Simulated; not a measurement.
# Defect states of Cs vacancy plus Cl vacancy in CsPbCl3

Aim: see whether Cs vacancy plus Cl vacancy in CsPbCl3 puts levels into the gap, and how many-body corrections move them.

Main program and level: unnamed code; PBEsol, HSE06 and G0W0 in a supercell, plane waves, PAW.

Most raw output is cut from this account.

**1. Set-up**

The cell holds 38 atoms: 7 Cs, 8 Pb and 23 Cl. Its edges and angles: a = 11.210 Å, b = 11.210 Å, c = 11.210 Å, α = 90.0°, β = 90.0°, γ = 90.0°. It derives from CsPbCl3. Nearest the centre at fractional (0.125, 0.125, 0.000): Pb9 at 3.58 Å, Pb8 at 3.58 Å, Cl31 at 4.05 Å, Cl23 at 4.05 Å, Cl24 at 4.05 Å, Cl32 at 4.05 Å, Cl19 at 4.38 Å, Cl17 at 4.38 Å.

The structure was relaxed with PBEsol (ions only). Spin-orbit coupling is left out unless a step names it.

**2. The perfect supercell: PBEsol**

This step: DFT, PBEsol, plane waves, PAW; PAW set soft_1.

The input, input.yaml:

```yaml
crystal:
  lattice:
    - [11.21, 0.0, 0.0]
    - [0.0, 11.21, 0.0]
    - [0.0, 0.0, 11.21]
  atoms:
    - { symbol: Cs, position: [0.0, 0.0, 0.0] }
    - { symbol: Cs, position: [0.0, 0.0, 0.5] }
    - { symbol: Cs, position: [0.0, 0.5, 0.0] }
    - { symbol: Cs, position: [0.0, 0.5, 0.5] }
    - { symbol: Cs, position: [0.5, 0.0, 0.0] }
    - { symbol: Cs, position: [0.5, 0.0, 0.5] }
    - { symbol: Cs, position: [0.5, 0.5, 0.0] }
    - { symbol: Cs, position: [0.5, 0.5, 0.5] }
[... 28 atom lines left out ...]
    - { symbol: Cl, position: [0.75, 0.0, 0.25] }
    - { symbol: Cl, position: [0.75, 0.0, 0.75] }
    - { symbol: Cl, position: [0.75, 0.5, 0.25] }
    - { symbol: Cl, position: [0.75, 0.5, 0.75] }
kpoints:
  mp_grid: { grid: [2, 2, 2] }
hamiltonian:
  xc: pbesol
  pseudopotentials: { kind: paw, paw: { folder: soft_1 }, xc_functional: pbe }
scf:
  occupations: { method: fixed }
  n_extra_bands: 11
output:
  eigenvalues: true
  forces: true
  stress: true
```

Started as:

```bash
> dft run input.yaml --threads 3 --pin off --max-ram 92160MiB --backend cuda --events-out ev --progress --plain --runs-dir out --devices 1 --max-vram 13GiB
```

Elapsed: 9.2 s, on 1 × NVIDIA H100 80GB HBM3 (shared by 6 runs) with 3 threads of AMD EPYC 7R13 (Zen 3), shared host; peak memory 1.2 GiB.

This step gave:

| Quantity | Value |
| --- | --- |
| pressure | 0.2776 GPa |
| gap | 1.805 eV |
| valence top at | k = Γ |
| conduction bottom at | k = Γ |
| least direct gap | 1.805 eV |

In a supercell the zone is folded, so edges from different points of the primitive zone can meet at one k.

**3. The perfect supercell: G0W0**

G0W0 replaces the xc potential by the self-energy, built once from these orbitals. Only a window of levels is corrected, while the sums run over the empty bands that the input names. This step takes PAW set soft_1 files.

This step: G0W0 on PBEsol, plane waves, PAW; PAW set soft_1.

Changes to input.yaml since step 2:

```diff
@@ -53,6 +53,6 @@
   occupations: { method: fixed }
-  n_extra_bands: 11
-output:
-  eigenvalues: true
-  forces: true
-  stress: true
+gw:
+  n_empty_bands: 1130
+  ecut_chi: 75.0
+  qp_bands: [v5, c5]
+  screening: { model: contour_deformation }
```

Run time: 1.9 min. Hardware: 1 × NVIDIA H100 80GB HBM3 (shared by 6 runs) with 3 threads; peak memory 6.6 GiB.

This step gave:

```
bands summed                                 : 1306
RPA ε∞ on this mesh (eigenvalues)            : 4.624, 4.624, 4.624
plane waves in the screening matrix          : 2103
G0W0 gap on the mesh                         : 2.927 eV
k of the valence top                         : 0, 0, 0
k of the conduction bottom                   : 0, 0, 0
starting gap on the mesh                     : 1.805 eV
least direct G0W0 gap on the computed points : 2.927 eV
```

The gap on the mesh goes from 1.81 eV to 2.93 eV, a correction of +1.12 eV. Between the two edge states, bare exchange in place of the xc potential would open the gap by 5.55 eV, and correlation takes back 4.43 eV.

**4. The perfect supercell: HSE06**

The screened hybrid is the usual rung above semilocal functionals: a quarter of exact exchange, cut off beyond a few ångström.

This step: DFT, HSE06, plane waves, PAW; PAW set soft_1.

Changes to input.yaml since step 3:

```diff
@@ -49,10 +49,12 @@
 hamiltonian:
-  xc: pbesol
-  pseudopotentials: { kind: paw, paw: { folder: soft_1 }, xc_functional: pbe }
+  xc: hse06
+  pseudopotentials: { kind: paw, paw: { folder: soft_1 } }
 scf:
   occupations: { method: fixed }
-gw:
-  n_empty_bands: 1130
-  ecut_chi: 75.0
-  qp_bands: [v5, c5]
-  screening: { model: contour_deformation }
+  n_extra_bands: 7
+output:
+  eigenvalues: true
+  write_density: true
+  write_potential: true
+  elf: true
+  volumetric_format: npy
```

Wall time 95 s (1 × NVIDIA H100 80GB HBM3 (shared by 6 runs) with 3 threads); peak memory 3 GiB; 2 min of CPU time.

This step gave:

```yaml
gap: 2.609 eV
valence_top_at: k = Γ
conduction_bottom_at: k = Γ
least_direct_gap: 2.609 eV
```

The gap stands +0.80 eV against PBEsol.

**5. Is the closed shell lowest? The triplet at this geometry**

This step: DFT, PBEsol, plane waves, PAW; PAW set soft_1.

The input, input.yaml:

```yaml
crystal:
  lattice:
    - [11.21, 0.0, 0.0]
    - [0.0, 11.21, 0.0]
    - [0.0, 0.0, 11.21]
  atoms:
    - { symbol: Cs, position: [-0.0074653179, -0.0074653179, 0.5] }
    - { symbol: Cs, position: [-0.0126218625, 0.5339708417, 0.0] }
    - { symbol: Cs, position: [-0.0182839363, 0.5138136943, 0.5] }
    - { symbol: Cs, position: [0.5339708417, -0.0126218625, 0.0] }
    - { symbol: Cs, position: [0.5138136943, -0.0182839363, 0.5] }
    - { symbol: Cs, position: [0.5002984882, 0.5002984882, 0.0] }
    - { symbol: Cs, position: [0.5221847564, 0.5221847564, 0.5] }
    - { symbol: Pb, position: [0.2464015331, 0.2464015331, 0.2694236954] }
[... 26 atom lines left out ...]
    - { symbol: Cl, position: [0.7263177631, 0.0028516672, 0.2517090402] }
    - { symbol: Cl, position: [0.7263177631, 0.0028516672, 0.7482909598] }
    - { symbol: Cl, position: [0.7433842447, 0.502951259, 0.279927206] }
    - { symbol: Cl, position: [0.7433842447, 0.502951259, 0.720072794] }
kpoints:
  mp_grid: { grid: [2, 2, 2] }
hamiltonian:
  xc: pbesol
  pseudopotentials: { kind: paw, paw: { folder: soft_1 }, xc_functional: pbe }
scf:
  occupations: { method: fermi_dirac, width: 0.01 }
  n_extra_bands: 16
output:
  eigenvalues: true
  forces: true
  stress: true
magnetization:
  spin_polarized: true
  initial_magnetization: 2.0
  spin_locking: { lock_magnetization: hard }
```

The job ended after 19 s (1 × NVIDIA H100 80GB HBM3 (shared by 6 runs) with 3 threads; peak memory 1.3 GiB; 13 s of CPU time).

**6. The defect cell: PBEsol**

Changes to input.yaml since step 5:

```diff
@@ -50,4 +50,4 @@
 scf:
-  occupations: { method: fermi_dirac, width: 0.01 }
-  n_extra_bands: 16
+  occupations: { method: fixed }
+  n_extra_bands: 11
 output:
@@ -56,5 +56,13 @@
   stress: true
-magnetization:
-  spin_polarized: true
-  initial_magnetization: 2.0
-  spin_locking: { lock_magnetization: hard }
+  band_densities:
+    - { bands: [v5, v5] }
+    - { bands: [v4, v4] }
+    - { bands: [v3, v3] }
+    - { bands: [v2, v2] }
+    - { bands: [v1, v1] }
+    - { bands: [c1, c1] }
+    - { bands: [c2, c2] }
+    - { bands: [c3, c3] }
+    - { bands: [c4, c4] }
+    - { bands: [c5, c5] }
+  volumetric_format: npy
```

It took 16 s on 1 × NVIDIA H100 80GB HBM3 (shared by 6 runs) with 3 threads; peak memory 1.8 GiB; 20 s of CPU time.

This step gave:

```yaml
pressure: -0.3076 GPa
highest_filled_to_lowest_empty_level: 1.997 eV
highest_filled_level_at: k = Γ
lowest_empty_level_at: k = Γ
least_direct_gap: 1.997 eV
```

Levels on the run's own zero; densities are means over the k mesh. Frontier bands, by row:

```
band  lowest (eV)  highest (eV)  share of its density within 3 A of the centre  share of the cell's volume  participation ratio
  v5        1.419         1.841                                         0.0222                      0.0803               0.1255
  v4        1.466         2.127                                         0.0233                      0.0803               0.1144
  v3         1.54         2.303                                         0.0131                      0.0803                0.128
  v2        1.571         2.464                                         0.0101                      0.0803               0.1163
  v1        1.585         2.956                                         0.0037                      0.0803               0.0853
  c1        4.953         5.351                                         0.3469                      0.0803               0.0466
  c2        5.291         6.069                                         0.1019                      0.0803               0.1701
  c3        5.391         6.479                                         0.0278                      0.0803               0.2307
  c4        5.487         6.619                                         0.0137                      0.0803               0.2088
  c5          5.6         6.645                                         0.0491                      0.0803               0.2444
```

Band density in the ab plane at fractional z = 0.000, through the centre, with atoms of Cs and Cl within 0.45 Å of it.

Ten even steps from '0' (0.00 × 1e-2 Å⁻³) to '9' (2.76 × 1e-2 Å⁻³), each cell a mean:
```
00000000000000000000000000000000
00000000000000000000000000000000
00000000000000000000000000000000
00000001222210000000000000000000
00000014733520000000000121000000
00000026933530000000000453100000
00000012532210000000011132000000
00000000110000000000023100000000
00000000000000000000001000000000
00000000000000000000000000000000
00000000000000000000000000000000
00000000000000000000000000000000
00000000000000000000000000000000
00000000000000000000000000000000
00000000000000000000000122100000
00000000000000000000000255410000
00000000000000000000001322310000
00000000000000000000001588520000
00000000000000000000001355310000
00000000000000000000000011000000
00000000000000000000000000000000
00000000000000000000000000000000
00000000000000000000000000000000
00000000000000000000000000000000
```
Columns run along a (11.2 Å), rows up along b (11.2 Å). Atoms in or near the plane, at fractional coordinates: Cs at (0.99, 0.53), Cs at (0.53, 0.99), Cs at (0.50, 0.50), Cl at (0.30, 0.78), Cl at (0.78, 0.30), Cl at (0.72, 0.72).

Band density in the ab plane at fractional z = 0.000, through the centre, with atoms of Cs and Cl within 0.45 Å of it.

Ten even steps from '_' (0.00 × 1e-2 Å⁻³) to '@' (1.22 × 1e-2 Å⁻³), each cell a mean:
```
________________________________________________________________
________________________________________________________________
________________......__________________________________________
______________..==##++::________________________________________
______________..==%%==..____________________..----::____________
________________..--==::____________________..##@@++..__________
________________::##%%==..________________..::--**==..__________
________________..::::..________________..--==..________________
__________________________________________....__________________
________________________________________________________________
________________________________________________________________
________________________________________________________________
________________________________________________________________
________________________________________________________________
______________________________________________..________________
____________________________________________::++--__::::..______
__________________________________________..==@@++==@@**::______
____________________________________________::--..--##==..______
____________________________________________________....________
________________________________________________________________
________________________________________________________________
________________________________________________________________
________________________________________________________________
________________________________________________________________
```
Columns run along a (11.2 Å), rows up along b (11.2 Å). Atoms in or near the plane, at fractional coordinates: Cs at (0.99, 0.53), Cs at (0.53, 0.99), Cs at (0.50, 0.50), Cl at (0.30, 0.78), Cl at (0.78, 0.30), Cl at (0.72, 0.72).

The triplet lies +2.73 eV from this closed shell.

**7. The defect cell: G0W0, 2×2×2 mesh, 1130 empty bands, screening to 75 eV, PAW set soft_1 files**

This step: G0W0 on PBEsol, plane waves, PAW; PAW set soft_1.

Changes to input.yaml since step 6:

```diff
@@ -51,18 +51,6 @@
   occupations: { method: fixed }
-  n_extra_bands: 11
-output:
-  eigenvalues: true
-  forces: true
-  stress: true
-  band_densities:
-    - { bands: [v5, v5] }
-    - { bands: [v4, v4] }
-    - { bands: [v3, v3] }
-    - { bands: [v2, v2] }
-    - { bands: [v1, v1] }
-    - { bands: [c1, c1] }
-    - { bands: [c2, c2] }
-    - { bands: [c3, c3] }
-    - { bands: [c4, c4] }
-    - { bands: [c5, c5] }
-  volumetric_format: npy
+gw:
+  n_empty_bands: 1130
+  ecut_chi: 75.0
+  qp_bands: [v5, c5]
+  screening: { model: contour_deformation }
```

Elapsed: 2.2 min, on 1 × NVIDIA H100 80GB HBM3 (shared by 6 runs) with 3 threads; peak memory 7.3 GiB.

Numbers from this step:

```
bands summed                                 : 1298
RPA ε∞ on this mesh (eigenvalues)            : 3.526, 3.919, 3.941
plane waves in the screening matrix          : 2103
q-points in the mesh                         : 8
G0W0, highest filled to lowest empty level   : 3.203 eV
k of the highest filled level                : 0, 0, 0
k of the lowest empty level                  : 0, 0, 0
the same at the start                        : 1.997 eV
Z of the highest filled level                : 0.7791
Z of the lowest empty level                  : 0.8048
least direct G0W0 gap on the computed points : 3.203 eV
```

The gap on the mesh goes from 2.00 eV to 3.20 eV, a correction of +1.21 eV. Between the two edge states, bare exchange in place of the xc potential would open the gap by 5.66 eV, and correlation takes back 4.45 eV.

**8. The defect cell: HSE06**

This step: DFT, HSE06, plane waves, PAW; PAW set soft_1.

Changes to input.yaml since step 7:

```diff
@@ -47,10 +47,8 @@
 hamiltonian:
-  xc: pbesol
-  pseudopotentials: { kind: paw, paw: { folder: soft_1 }, xc_functional: pbe }
+  xc: hse06
+  pseudopotentials: { kind: paw, paw: { folder: soft_1 } }
 scf:
   occupations: { method: fixed }
-gw:
-  n_empty_bands: 1130
-  ecut_chi: 75.0
-  qp_bands: [v5, c5]
-  screening: { model: contour_deformation }
+  n_extra_bands: 7
+output:
+  eigenvalues: true
```

Elapsed: 69 s, on 1 × NVIDIA H100 80GB HBM3 (shared by 6 runs) with 3 threads; peak memory 3.7 GiB; 100 s of CPU time.

Numbers from this step:

```yaml
highest_filled_to_lowest_empty_level: 2.733 eV
highest_filled_level_at: k = Γ
lowest_empty_level_at: k = Γ
least_direct_gap: 2.733 eV
exact_exchange_fraction: 0.25
```

The gap stands +0.74 eV against PBEsol.

**9. Levels and corrections**

Bands near the gap of the defect cell: share of density within 3 Å of the centre, width over the mesh, and mean G0W0 correction less that of v1. Within a degenerate set only the sum of the shares has meaning.

```
band  share near centre  PBEsol width (eV)  mean correction (eV)     Z
  v5               0.02               0.42                 −0.23  0.76
  v4               0.02               0.66                 −0.16  0.76
  v3               0.01               0.76                 −0.12  0.76
  v2               0.01               0.89                 −0.07  0.77
  v1               0.00               1.37                 +0.00  0.77
  c1               0.35               0.40                 +1.38  0.80
  c2               0.10               0.78                 +1.41  0.80
  c3               0.03               1.09                 +1.46  0.80
  c4               0.01               1.13                 +1.47  0.80
  c5               0.05               1.05                 +1.48  0.80
```

```
 level  gap, perfect (eV)  highest filled to lowest empty, defect cell (eV)
PBEsol               1.81                                              2.00
 HSE06               2.61                                              2.73
  G0W0               2.93                                              3.20
```

**10. Summary of results**

- PBEsol, defect cell: 2.00 eV
- HSE06, defect cell: 2.73 eV
- G0W0, defect cell: 3.20 eV
- G0W0, perfect cell: 2.93 eV
- supercell: 38 atoms, 2×2×2 mesh
- known limits: not at the basis limit; no spin-orbit coupling

In words: Band c1 gathers near the defect (share of density 0.35, against 0.08 of the volume). G0W0 opens the host gap by +1.12 eV and the separation of highest filled and lowest empty level in the defect cell by +1.21 eV. By PBEsol the lowest empty band is a defect band; its G0W0 level spreads over 0.54 eV across the computed points, so the separations above hold that dispersion and are not those of an isolated defect. Defect bands up to 0.40 eV wide show that the defects of neighbouring cells still overlap. Levels are vertical, at one geometry; charge transition levels would need relaxation in each state. Where an edge is built on 6p states of lead, bismuth or thallium, scalar-relativistic gaps usually stand too wide, by a few tenths to over one eV. The many-body steps are scalar-relativistic: spin-orbit coupling is not in them.

[Paths, hosts, dates, memory and timing lines, banners, echoed tables and standing remarks are left out of the program output.]

[Logs are printed without paths, hosts, clocks, repeated set-up lines and the standing remarks that a program may print on its own settings, such as how far it seeks lower states.]

[Runs of the session that timed out or met a known fault of the program may be left out.]

[Cells called generated may have been cut or substituted from an entry of the Crystallography Open Database or the Materials Project.]

[Hosts, paths, dates, database ids (printed as entryN), source tags and the programs' standing remarks are cut or masked in the printed files.]
